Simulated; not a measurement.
# Magnetic state of BaIrO3 from several starts, part 3 of 3

Does BaIrO3 prefer parallel or opposed moments?

Plane-wave spin-polarised DFT; first run at PBEsol with U = 2 eV on Ir d; each input names its own settings.

So far, largest site moment (μB): step 2 (order 1, typed as ferro ++++++) 0.175; step 3 (start 2: antiferro ++−−−+) 0.175; step 4 (order 3, typed as antiferro ++−+−−) 0.228.

## 5. Order 4, typed as antiferro +++−−−

Level of this step: PBEsol with U = 2 eV on Ir d; plane-wave spin-polarised DFT, collinear, default PAW files, self-consistent single point.

The shells start from the occupation matrices of the lowest run so far, in the hope that the orders share one orbital state.

Contents of input.yaml:

```yaml
crystal:
  lattice:
    - [5.0628900616, -2.89622232, 0.0]
    - [5.0628900616, 2.89622232, 0.0]
    - [-3.4665001646, 0.0, 14.5675818068]
  atoms:
    - { symbol: Ba, position: [0.76975939, 0.76975939, 0.24907709] }
    - { symbol: Ba, position: [0.23024061, 0.23024061, 0.75092291] }
    - { symbol: Ba, position: [0.36606366, 0.36606366, 0.07416214] }
    - { symbol: Ba, position: [0.63393634, 0.63393634, 0.92583786] }
    - { symbol: Ba, position: [0.14721955, 0.14721955, 0.4234842] }
    - { symbol: Ba, position: [0.85278045, 0.85278045, 0.5765158] }
    - { symbol: Ir, position: [0.0766914, 0.0766914, 0.17448622], spin: 1.0 }
    - { symbol: Ir, position: [0.9233086, 0.9233086, 0.82551378], spin: 1.0 }
    - { symbol: Ir, position: [0.0, 0.0, 0.0], spin: 1.0 }
    - { symbol: Ir, position: [0.46179753, 0.46179753, 0.32570752], spin: -1.0 }
    - { symbol: Ir, position: [0.53820247, 0.53820247, 0.67429248], spin: -1.0 }
    - { symbol: Ir, position: [0.5, 0.5, 0.5], spin: -1.0 }
    - { symbol: O, position: [0.28325344, 0.28325344, 0.23066372] }
    - { symbol: O, position: [0.71674656, 0.71674656, 0.76933628] }
    - { symbol: O, position: [0.29386495, 0.79579779, 0.26120059] }
    - { symbol: O, position: [0.20420221, 0.70613505, 0.73879941] }
    - { symbol: O, position: [0.70613505, 0.20420221, 0.73879941] }
    - { symbol: O, position: [0.79579779, 0.29386495, 0.26120059] }
    - { symbol: O, position: [0.8845152, 0.8845152, 0.09551532] }
    - { symbol: O, position: [0.1154848, 0.1154848, 0.90448468] }
    - { symbol: O, position: [0.35361223, 0.87335655, 0.08392461] }
    - { symbol: O, position: [0.12664345, 0.64638777, 0.91607539] }
    - { symbol: O, position: [0.64638777, 0.12664345, 0.91607539] }
    - { symbol: O, position: [0.87335655, 0.35361223, 0.08392461] }
    - { symbol: O, position: [0.6297733, 0.16455275, 0.40679417] }
    - { symbol: O, position: [0.83544725, 0.3702267, 0.59320583] }
    - { symbol: O, position: [0.3702267, 0.83544725, 0.59320583] }
    - { symbol: O, position: [0.16455275, 0.6297733, 0.40679417] }
    - { symbol: O, position: [0.64178671, 0.64178671, 0.42298494] }
    - { symbol: O, position: [0.35821329, 0.35821329, 0.57701506] }
magnetization:
  spin_polarized: true
kpoints:
  mp_grid: { grid: [6, 6, 2] }
hamiltonian:
  xc: pbesol
  hubbard:
    occupation_matrices:
      a6_more:
        matrix:
          - [0.8206, -0.0362, 0.0, 0.0383, 0.0]
          - [-0.0362, 0.6933, 0.0, 0.2587, 0.0]
          - [0.0, 0.0, 0.5903, 0.0, -0.2309]
          - [0.0383, 0.2587, 0.0, 0.7509, 0.0]
          - [0.0, 0.0, -0.2309, 0.0, 0.8453]
      a6_less:
        matrix:
          - [0.7541, -0.0409, 0.0, 0.0244, 0.0]
          - [-0.0409, 0.6648, 0.0, 0.2206, 0.0]
          - [0.0, 0.0, 0.5613, 0.0, -0.1952]
          - [0.0244, 0.2206, 0.0, 0.6834, 0.0]
          - [0.0, 0.0, -0.1952, 0.0, 0.7865]
      a7_more:
        matrix:
          - [0.8206, -0.0362, 0.0, 0.0383, 0.0]
          - [-0.0362, 0.6933, 0.0, 0.2587, 0.0]
          - [0.0, 0.0, 0.5903, 0.0, -0.2309]
          - [0.0383, 0.2587, 0.0, 0.7509, 0.0]
          - [0.0, 0.0, -0.2309, 0.0, 0.8453]
      a7_less:
        matrix:
          - [0.7541, -0.0409, 0.0, 0.0244, 0.0]
          - [-0.0409, 0.6648, 0.0, 0.2206, 0.0]
          - [0.0, 0.0, 0.5613, 0.0, -0.1952]
          - [0.0244, 0.2206, 0.0, 0.6834, 0.0]
          - [0.0, 0.0, -0.1952, 0.0, 0.7865]
      a8_more:
        matrix:
          - [0.7021, -0.003, 0.0, -0.0316, 0.0]
          - [-0.003, 0.6134, 0.0, -0.2267, 0.0]
          - [0.0, 0.0, 0.6694, 0.0, 0.2424]
          - [-0.0316, -0.2267, 0.0, 0.8371, 0.0]
          - [0.0, 0.0, 0.2424, 0.0, 0.7788]
      a8_less:
        matrix:
          - [0.7021, -0.003, 0.0, -0.0316, 0.0]
          - [-0.003, 0.6134, 0.0, -0.2267, 0.0]
          - [0.0, 0.0, 0.6694, 0.0, 0.2424]
          - [-0.0316, -0.2267, 0.0, 0.8371, 0.0]
          - [0.0, 0.0, 0.2424, 0.0, 0.7788]
      a9_more:
        matrix:
          - [0.8248, 0.047, 0.0, -0.0394, 0.0]
          - [0.047, 0.5976, 0.0, 0.2212, 0.0]
          - [0.0, 0.0, 0.6975, 0.0, -0.263]
          - [-0.0394, 0.2212, 0.0, 0.8551, 0.0]
          - [0.0, 0.0, -0.263, 0.0, 0.7377]
      a9_less:
        matrix:
          - [0.7533, 0.043, 0.0, -0.0368, 0.0]
          - [0.043, 0.5531, 0.0, 0.1584, 0.0]
          - [0.0, 0.0, 0.6801, 0.0, -0.2429]
          - [-0.0368, 0.1584, 0.0, 0.7401, 0.0]
          - [0.0, 0.0, -0.2429, 0.0, 0.7003]
      a10_more:
        matrix:
          - [0.8248, 0.047, 0.0, -0.0394, 0.0]
          - [0.047, 0.5976, 0.0, 0.2212, 0.0]
          - [0.0, 0.0, 0.6975, 0.0, -0.263]
          - [-0.0394, 0.2212, 0.0, 0.8551, 0.0]
          - [0.0, 0.0, -0.263, 0.0, 0.7377]
      a10_less:
        matrix:
          - [0.7533, 0.043, 0.0, -0.0368, 0.0]
          - [0.043, 0.5531, 0.0, 0.1585, 0.0]
          - [0.0, 0.0, 0.6801, 0.0, -0.2429]
          - [-0.0368, 0.1585, 0.0, 0.7401, 0.0]
          - [0.0, 0.0, -0.2429, 0.0, 0.7003]
      a11_more:
        matrix:
          - [0.6984, 0.0018, 0.0, 0.0443, 0.0]
          - [0.0018, 0.6759, 0.0, -0.2361, 0.0]
          - [0.0, 0.0, 0.6079, 0.0, 0.2258]
          - [0.0443, -0.2361, 0.0, 0.7676, 0.0]
          - [0.0, 0.0, 0.2258, 0.0, 0.8466]
      a11_less:
        matrix:
          - [0.6984, 0.0018, 0.0, 0.0443, 0.0]
          - [0.0018, 0.6759, 0.0, -0.2361, 0.0]
          - [0.0, 0.0, 0.6079, 0.0, 0.2258]
          - [0.0443, -0.2361, 0.0, 0.7676, 0.0]
          - [0.0, 0.0, 0.2258, 0.0, 0.8466]
    sites:
      - { site: 6, l: d, u_eff: 2.0, starting_ns: [{ spin: up, occupation_matrix: a6_more }, { spin: down, occupation_matrix: a6_less }] }
      - { site: 7, l: d, u_eff: 2.0, starting_ns: [{ spin: up, occupation_matrix: a7_more }, { spin: down, occupation_matrix: a7_less }] }
      - { site: 8, l: d, u_eff: 2.0, starting_ns: [{ spin: up, occupation_matrix: a8_more }, { spin: down, occupation_matrix: a8_less }] }
      - { site: 9, l: d, u_eff: 2.0, starting_ns: [{ spin: up, occupation_matrix: a9_less }, { spin: down, occupation_matrix: a9_more }] }
      - { site: 10, l: d, u_eff: 2.0, starting_ns: [{ spin: up, occupation_matrix: a10_less }, { spin: down, occupation_matrix: a10_more }] }
      - { site: 11, l: d, u_eff: 2.0, starting_ns: [{ spin: up, occupation_matrix: a11_less }, { spin: down, occupation_matrix: a11_more }] }
    projectors: ortho-atomic
scf:
  occupations: { method: fermi_dirac, width: 0.05 }
  lower_state_search: "off"
checkpoint:
  write: ground.run
  compress: false
  write_wavefunctions: false
  write_every: 100000
```

Started as:

```sh
$ dft run input.yaml --threads 32 --pin off --max-ram 92160MiB --backend cuda --events-out ev --progress --plain --runs-dir out --max-vram 78GiB
```

Numbers of over 12 decimals in the logs are rounded to 6 here.

Output:

```text
[...]
Free energy (F): -116060.321866 eV
[...]
Internal energy: -116060.220680 eV  (E = F + TS)
E sigma→0 (E₀):  -116060.271273 eV
Entropy (-TS):   -0.101186 eV (-3.373 meV/atom)
Fermi energy:    11.917430 eV
[...]
--- Specified on-site occupations, and those of the state reported ---
  electrons in the specified blocks: 42.9746 specified, 42.9760 found
[...]
and 4 further, of a largest change up to 0.0227
Occupation matrices written to <dir>
[key lines of the parts left out:]
SCF converged after 23 iterations
Magnetization: -1.8700 μB (134.0650 up, 135.9350 down)
```

Elapsed: 4.7 s, on 1 × NVIDIA GB200 with 32 threads of Arm Neoverse V2, shared host; peak memory 1.5 GiB; 45 s of CPU time.

The run ends ferromagnetic, with moments up to 0.175 μB; some typed moments turned over.

## 6. Order 5, typed as antiferro +−+−−+

To compare like with like, the orbital state of the lowest run so far is carried over.

input.yaml: that of step 5 with these lines changed.

```diff
@@ -13,3 +13,3 @@
     - { symbol: Ir, position: [0.0766914, 0.0766914, 0.17448622], spin: 1.0 }
-    - { symbol: Ir, position: [0.9233086, 0.9233086, 0.82551378], spin: 1.0 }
+    - { symbol: Ir, position: [0.9233086, 0.9233086, 0.82551378], spin: -1.0 }
     - { symbol: Ir, position: [0.0, 0.0, 0.0], spin: 1.0 }
@@ -17,3 +17,3 @@
     - { symbol: Ir, position: [0.53820247, 0.53820247, 0.67429248], spin: -1.0 }
-    - { symbol: Ir, position: [0.5, 0.5, 0.5], spin: -1.0 }
+    - { symbol: Ir, position: [0.5, 0.5, 0.5], spin: 1.0 }
     - { symbol: O, position: [0.28325344, 0.28325344, 0.23066372] }
@@ -130,3 +130,3 @@
       - { site: 6, l: d, u_eff: 2.0, starting_ns: [{ spin: up, occupation_matrix: a6_more }, { spin: down, occupation_matrix: a6_less }] }
-      - { site: 7, l: d, u_eff: 2.0, starting_ns: [{ spin: up, occupation_matrix: a7_more }, { spin: down, occupation_matrix: a7_less }] }
+      - { site: 7, l: d, u_eff: 2.0, starting_ns: [{ spin: up, occupation_matrix: a7_less }, { spin: down, occupation_matrix: a7_more }] }
       - { site: 8, l: d, u_eff: 2.0, starting_ns: [{ spin: up, occupation_matrix: a8_more }, { spin: down, occupation_matrix: a8_less }] }
@@ -134,3 +134,3 @@
       - { site: 10, l: d, u_eff: 2.0, starting_ns: [{ spin: up, occupation_matrix: a10_less }, { spin: down, occupation_matrix: a10_more }] }
-      - { site: 11, l: d, u_eff: 2.0, starting_ns: [{ spin: up, occupation_matrix: a11_less }, { spin: down, occupation_matrix: a11_more }] }
+      - { site: 11, l: d, u_eff: 2.0, starting_ns: [{ spin: up, occupation_matrix: a11_more }, { spin: down, occupation_matrix: a11_less }] }
     projectors: ortho-atomic
```

Output:

```text
[...]
Crystal: 30 atoms, lattice volume = 427.216 Å³
Basis set: ecut = 420 eV, 8365 PW (Γ)
Bands: 168, of which v1, the nominal top of the filled ones, is band 135 counted from 1 (134 counted from 0)
Symmetry: 2 space group operations
[...]
k-points: 26 of 72 (time reversal used)
[...]
Free energy (F): -116060.321866 eV
[...]
Internal energy: -116060.220679 eV  (E = F + TS)
E sigma→0 (E₀):  -116060.271272 eV
Entropy (-TS):   -0.101187 eV (-3.373 meV/atom)
Fermi energy:    11.917433 eV
[...]
--- Specified on-site occupations, and those of the state reported ---
  electrons in the specified blocks: 42.9746 specified, 42.9760 found
[...]
and 4 further, of a largest change up to 0.0227
Occupation matrices written to <dir>
[key lines of the parts left out:]
SCF converged after 27 iterations
Magnetization: -1.8700 μB (134.0650 up, 135.9350 down)
```

The job ended after 5.1 s (1 × NVIDIA GB200 with 32 threads; peak memory 1.6 GiB).

The run ends ferromagnetic, with moments up to 0.175 μB; some typed moments turned over.

## 7. Start 6: ferro ++++++

An open shell under U can end in several orbital states, so this order is run again from the occupation matrices of the lowest run so far.

input.yaml: that of step 6 with these lines changed.

```diff
@@ -13,6 +13,6 @@
     - { symbol: Ir, position: [0.0766914, 0.0766914, 0.17448622], spin: 1.0 }
-    - { symbol: Ir, position: [0.9233086, 0.9233086, 0.82551378], spin: -1.0 }
+    - { symbol: Ir, position: [0.9233086, 0.9233086, 0.82551378], spin: 1.0 }
     - { symbol: Ir, position: [0.0, 0.0, 0.0], spin: 1.0 }
-    - { symbol: Ir, position: [0.46179753, 0.46179753, 0.32570752], spin: -1.0 }
-    - { symbol: Ir, position: [0.53820247, 0.53820247, 0.67429248], spin: -1.0 }
+    - { symbol: Ir, position: [0.46179753, 0.46179753, 0.32570752], spin: 1.0 }
+    - { symbol: Ir, position: [0.53820247, 0.53820247, 0.67429248], spin: 1.0 }
     - { symbol: Ir, position: [0.5, 0.5, 0.5], spin: 1.0 }
@@ -130,6 +130,6 @@
       - { site: 6, l: d, u_eff: 2.0, starting_ns: [{ spin: up, occupation_matrix: a6_more }, { spin: down, occupation_matrix: a6_less }] }
-      - { site: 7, l: d, u_eff: 2.0, starting_ns: [{ spin: up, occupation_matrix: a7_less }, { spin: down, occupation_matrix: a7_more }] }
+      - { site: 7, l: d, u_eff: 2.0, starting_ns: [{ spin: up, occupation_matrix: a7_more }, { spin: down, occupation_matrix: a7_less }] }
       - { site: 8, l: d, u_eff: 2.0, starting_ns: [{ spin: up, occupation_matrix: a8_more }, { spin: down, occupation_matrix: a8_less }] }
-      - { site: 9, l: d, u_eff: 2.0, starting_ns: [{ spin: up, occupation_matrix: a9_less }, { spin: down, occupation_matrix: a9_more }] }
-      - { site: 10, l: d, u_eff: 2.0, starting_ns: [{ spin: up, occupation_matrix: a10_less }, { spin: down, occupation_matrix: a10_more }] }
+      - { site: 9, l: d, u_eff: 2.0, starting_ns: [{ spin: up, occupation_matrix: a9_more }, { spin: down, occupation_matrix: a9_less }] }
+      - { site: 10, l: d, u_eff: 2.0, starting_ns: [{ spin: up, occupation_matrix: a10_more }, { spin: down, occupation_matrix: a10_less }] }
       - { site: 11, l: d, u_eff: 2.0, starting_ns: [{ spin: up, occupation_matrix: a11_more }, { spin: down, occupation_matrix: a11_less }] }
```

Output:

```text
[...]
Crystal: 30 atoms, lattice volume = 427.216 Å³
Basis set: ecut = 420 eV, 8365 PW (Γ)
Bands: 168, of which v1, the nominal top of the filled ones, is band 135 counted from 1 (134 counted from 0)
Symmetry: 2 space group operations
k-points: 26 of 72 (time reversal used)
[...]
Starting moments: Σ|m| = 6 μB on 6 of 30 sites
[...]
Free energy (F): -116060.321866 eV
[...]
Internal energy: -116060.220681 eV  (E = F + TS)
E sigma→0 (E₀):  -116060.271273 eV
Entropy (-TS):   -0.101185 eV (-3.373 meV/atom)
Fermi energy:    11.917434 eV
[...]
--- Specified on-site occupations, and those of the state reported ---
  electrons in the specified blocks: 42.9746 specified, 42.9760 found
[...]
and 4 further, of a largest change up to 0.0227
Occupation matrices written to <dir>
[key lines of the parts left out:]
SCF converged after 22 iterations
Magnetization: 1.8701 μB (135.9350 up, 134.0650 down)
```

It took 5.6 s on 1 × NVIDIA GB200 with 32 threads; peak memory 1.6 GiB; 59 s of CPU time.

The run ends ferromagnetic, with moments up to 0.175 μB; some typed moments fell under 0.15 μB.

It ends on the same state as the earlier run of this order.

## 8. Order 7, typed as antiferro ++−−−+

An open shell under U can end in several orbital states, so this order is run again from the occupation matrices of the lowest run so far.

input.yaml: that of step 7 with these lines changed.

```diff
@@ -14,5 +14,5 @@
     - { symbol: Ir, position: [0.9233086, 0.9233086, 0.82551378], spin: 1.0 }
-    - { symbol: Ir, position: [0.0, 0.0, 0.0], spin: 1.0 }
-    - { symbol: Ir, position: [0.46179753, 0.46179753, 0.32570752], spin: 1.0 }
-    - { symbol: Ir, position: [0.53820247, 0.53820247, 0.67429248], spin: 1.0 }
+    - { symbol: Ir, position: [0.0, 0.0, 0.0], spin: -1.0 }
+    - { symbol: Ir, position: [0.46179753, 0.46179753, 0.32570752], spin: -1.0 }
+    - { symbol: Ir, position: [0.53820247, 0.53820247, 0.67429248], spin: -1.0 }
     - { symbol: Ir, position: [0.5, 0.5, 0.5], spin: 1.0 }
@@ -131,5 +131,5 @@
       - { site: 7, l: d, u_eff: 2.0, starting_ns: [{ spin: up, occupation_matrix: a7_more }, { spin: down, occupation_matrix: a7_less }] }
-      - { site: 8, l: d, u_eff: 2.0, starting_ns: [{ spin: up, occupation_matrix: a8_more }, { spin: down, occupation_matrix: a8_less }] }
-      - { site: 9, l: d, u_eff: 2.0, starting_ns: [{ spin: up, occupation_matrix: a9_more }, { spin: down, occupation_matrix: a9_less }] }
-      - { site: 10, l: d, u_eff: 2.0, starting_ns: [{ spin: up, occupation_matrix: a10_more }, { spin: down, occupation_matrix: a10_less }] }
+      - { site: 8, l: d, u_eff: 2.0, starting_ns: [{ spin: up, occupation_matrix: a8_less }, { spin: down, occupation_matrix: a8_more }] }
+      - { site: 9, l: d, u_eff: 2.0, starting_ns: [{ spin: up, occupation_matrix: a9_less }, { spin: down, occupation_matrix: a9_more }] }
+      - { site: 10, l: d, u_eff: 2.0, starting_ns: [{ spin: up, occupation_matrix: a10_less }, { spin: down, occupation_matrix: a10_more }] }
       - { site: 11, l: d, u_eff: 2.0, starting_ns: [{ spin: up, occupation_matrix: a11_more }, { spin: down, occupation_matrix: a11_less }] }
```

Output:

```text
[...]
Crystal: 30 atoms, lattice volume = 427.216 Å³
Basis set: ecut = 420 eV, 8365 PW (Γ)
Bands: 168, of which v1, the nominal top of the filled ones, is band 135 counted from 1 (134 counted from 0)
Symmetry: 2 space group operations
k-points: 26 of 72 (time reversal used)
[...]
Starting moments: Σ|m| = 6 μB on 6 of 30 sites
[...]
Free energy (F): -116060.321866 eV
[...]
Internal energy: -116060.220679 eV  (E = F + TS)
E sigma→0 (E₀):  -116060.271273 eV
Entropy (-TS):   -0.101187 eV (-3.373 meV/atom)
Fermi energy:    11.917428 eV
[...]
--- Specified on-site occupations, and those of the state reported ---
  electrons in the specified blocks: 42.9746 specified, 42.9760 found
[...]
and 4 further, of a largest change up to 0.0227
Occupation matrices written to <dir>
[key lines of the parts left out:]
SCF converged after 24 iterations
Magnetization: -1.8700 μB (134.0650 up, 135.9350 down)
```

It took 5.8 s on 1 × NVIDIA GB200 with 32 threads; peak memory 1.5 GiB.

The run ends ferromagnetic, with moments up to 0.175 μB; some typed moments turned over.

It ends on the same state as the earlier run of this order.

## 9. The states side by side

Lowest of the starts tried; no proof of the ground state; magnetic atoms are those with over 0.1 μB in the lowest state with moments; «order kept» is no where a typed moment turned over or fell under 0.15 μB. Ranking, by row:

```
     typed order        final state  order kept  energy over the lowest (meV an atom)  energy (meV a magnetic atom)  largest moment (μB)  net moment (μB a cell)  atoms
antiferro ++-+--  antiferromagnetic          no                                     0                             0                0.228                       0     30
    ferro ++++++      ferromagnetic          no                                 0.123                         0.924                0.175                    1.87     30
antiferro +-+--+      ferromagnetic          no                                 0.123                         0.924                0.175                   -1.87     30
antiferro ++---+      ferromagnetic          no                                 0.123                         0.924                0.175                   -1.87     30
antiferro +++---      ferromagnetic          no                                 0.123                         0.924                0.175                   -1.87     30
```

## 10. Results

- lowest state found: antiferromagnetic (typed antiferro ++−+−−)
- largest site moment in that state: 0.228 μB
- net moment a cell in that state: 0 μB
- next state: ferromagnetic, 0.924 meV a magnetic atom higher

In words: Of the runs that finished, the antiferromagnetic state from the start «antiferro ++−+−−» lies lowest, with moments up to 0.228 μB, 0.92 meV a magnetic atom below the next, a ferromagnetic state. The two lowest states lie so close that the mesh, the functional or spin–orbit coupling could swap them. These are free energies at a smearing of 0.05 eV; extrapolated to zero width the step to the next state is 0.672 meV a magnetic atom.

To bear in mind: Only free energies at a smearing of 0.05 eV are compared; with states at the Fermi level the differences shift at zero width. Only 2 distinct end states were reached, which is no proof of the ground state: further patterns and wavevectors are not in the ranking. The cell is a computed entry of a database, at its computed volume; whether it is the phase that this substance takes at low temperature was not checked, so the results belong to this structure alone. The program's own search for lower states was off in the run that this rests on.

[Logs and program files are shortened in this print: banners, set-up blocks, solver, clock and traceback lines can be left out without a mark of their own.]

[Logs are printed without paths, hosts, clocks, repeated set-up lines and the standing remarks that a program may print on its own settings, such as how far it seeks lower states.]

[Hosts, paths, dates, database ids (printed as entryN), source tags and the programs' standing remarks are cut or masked in the printed files.]

[Where a cell is said to come from a database of computed structures, the database is the Materials Project.]
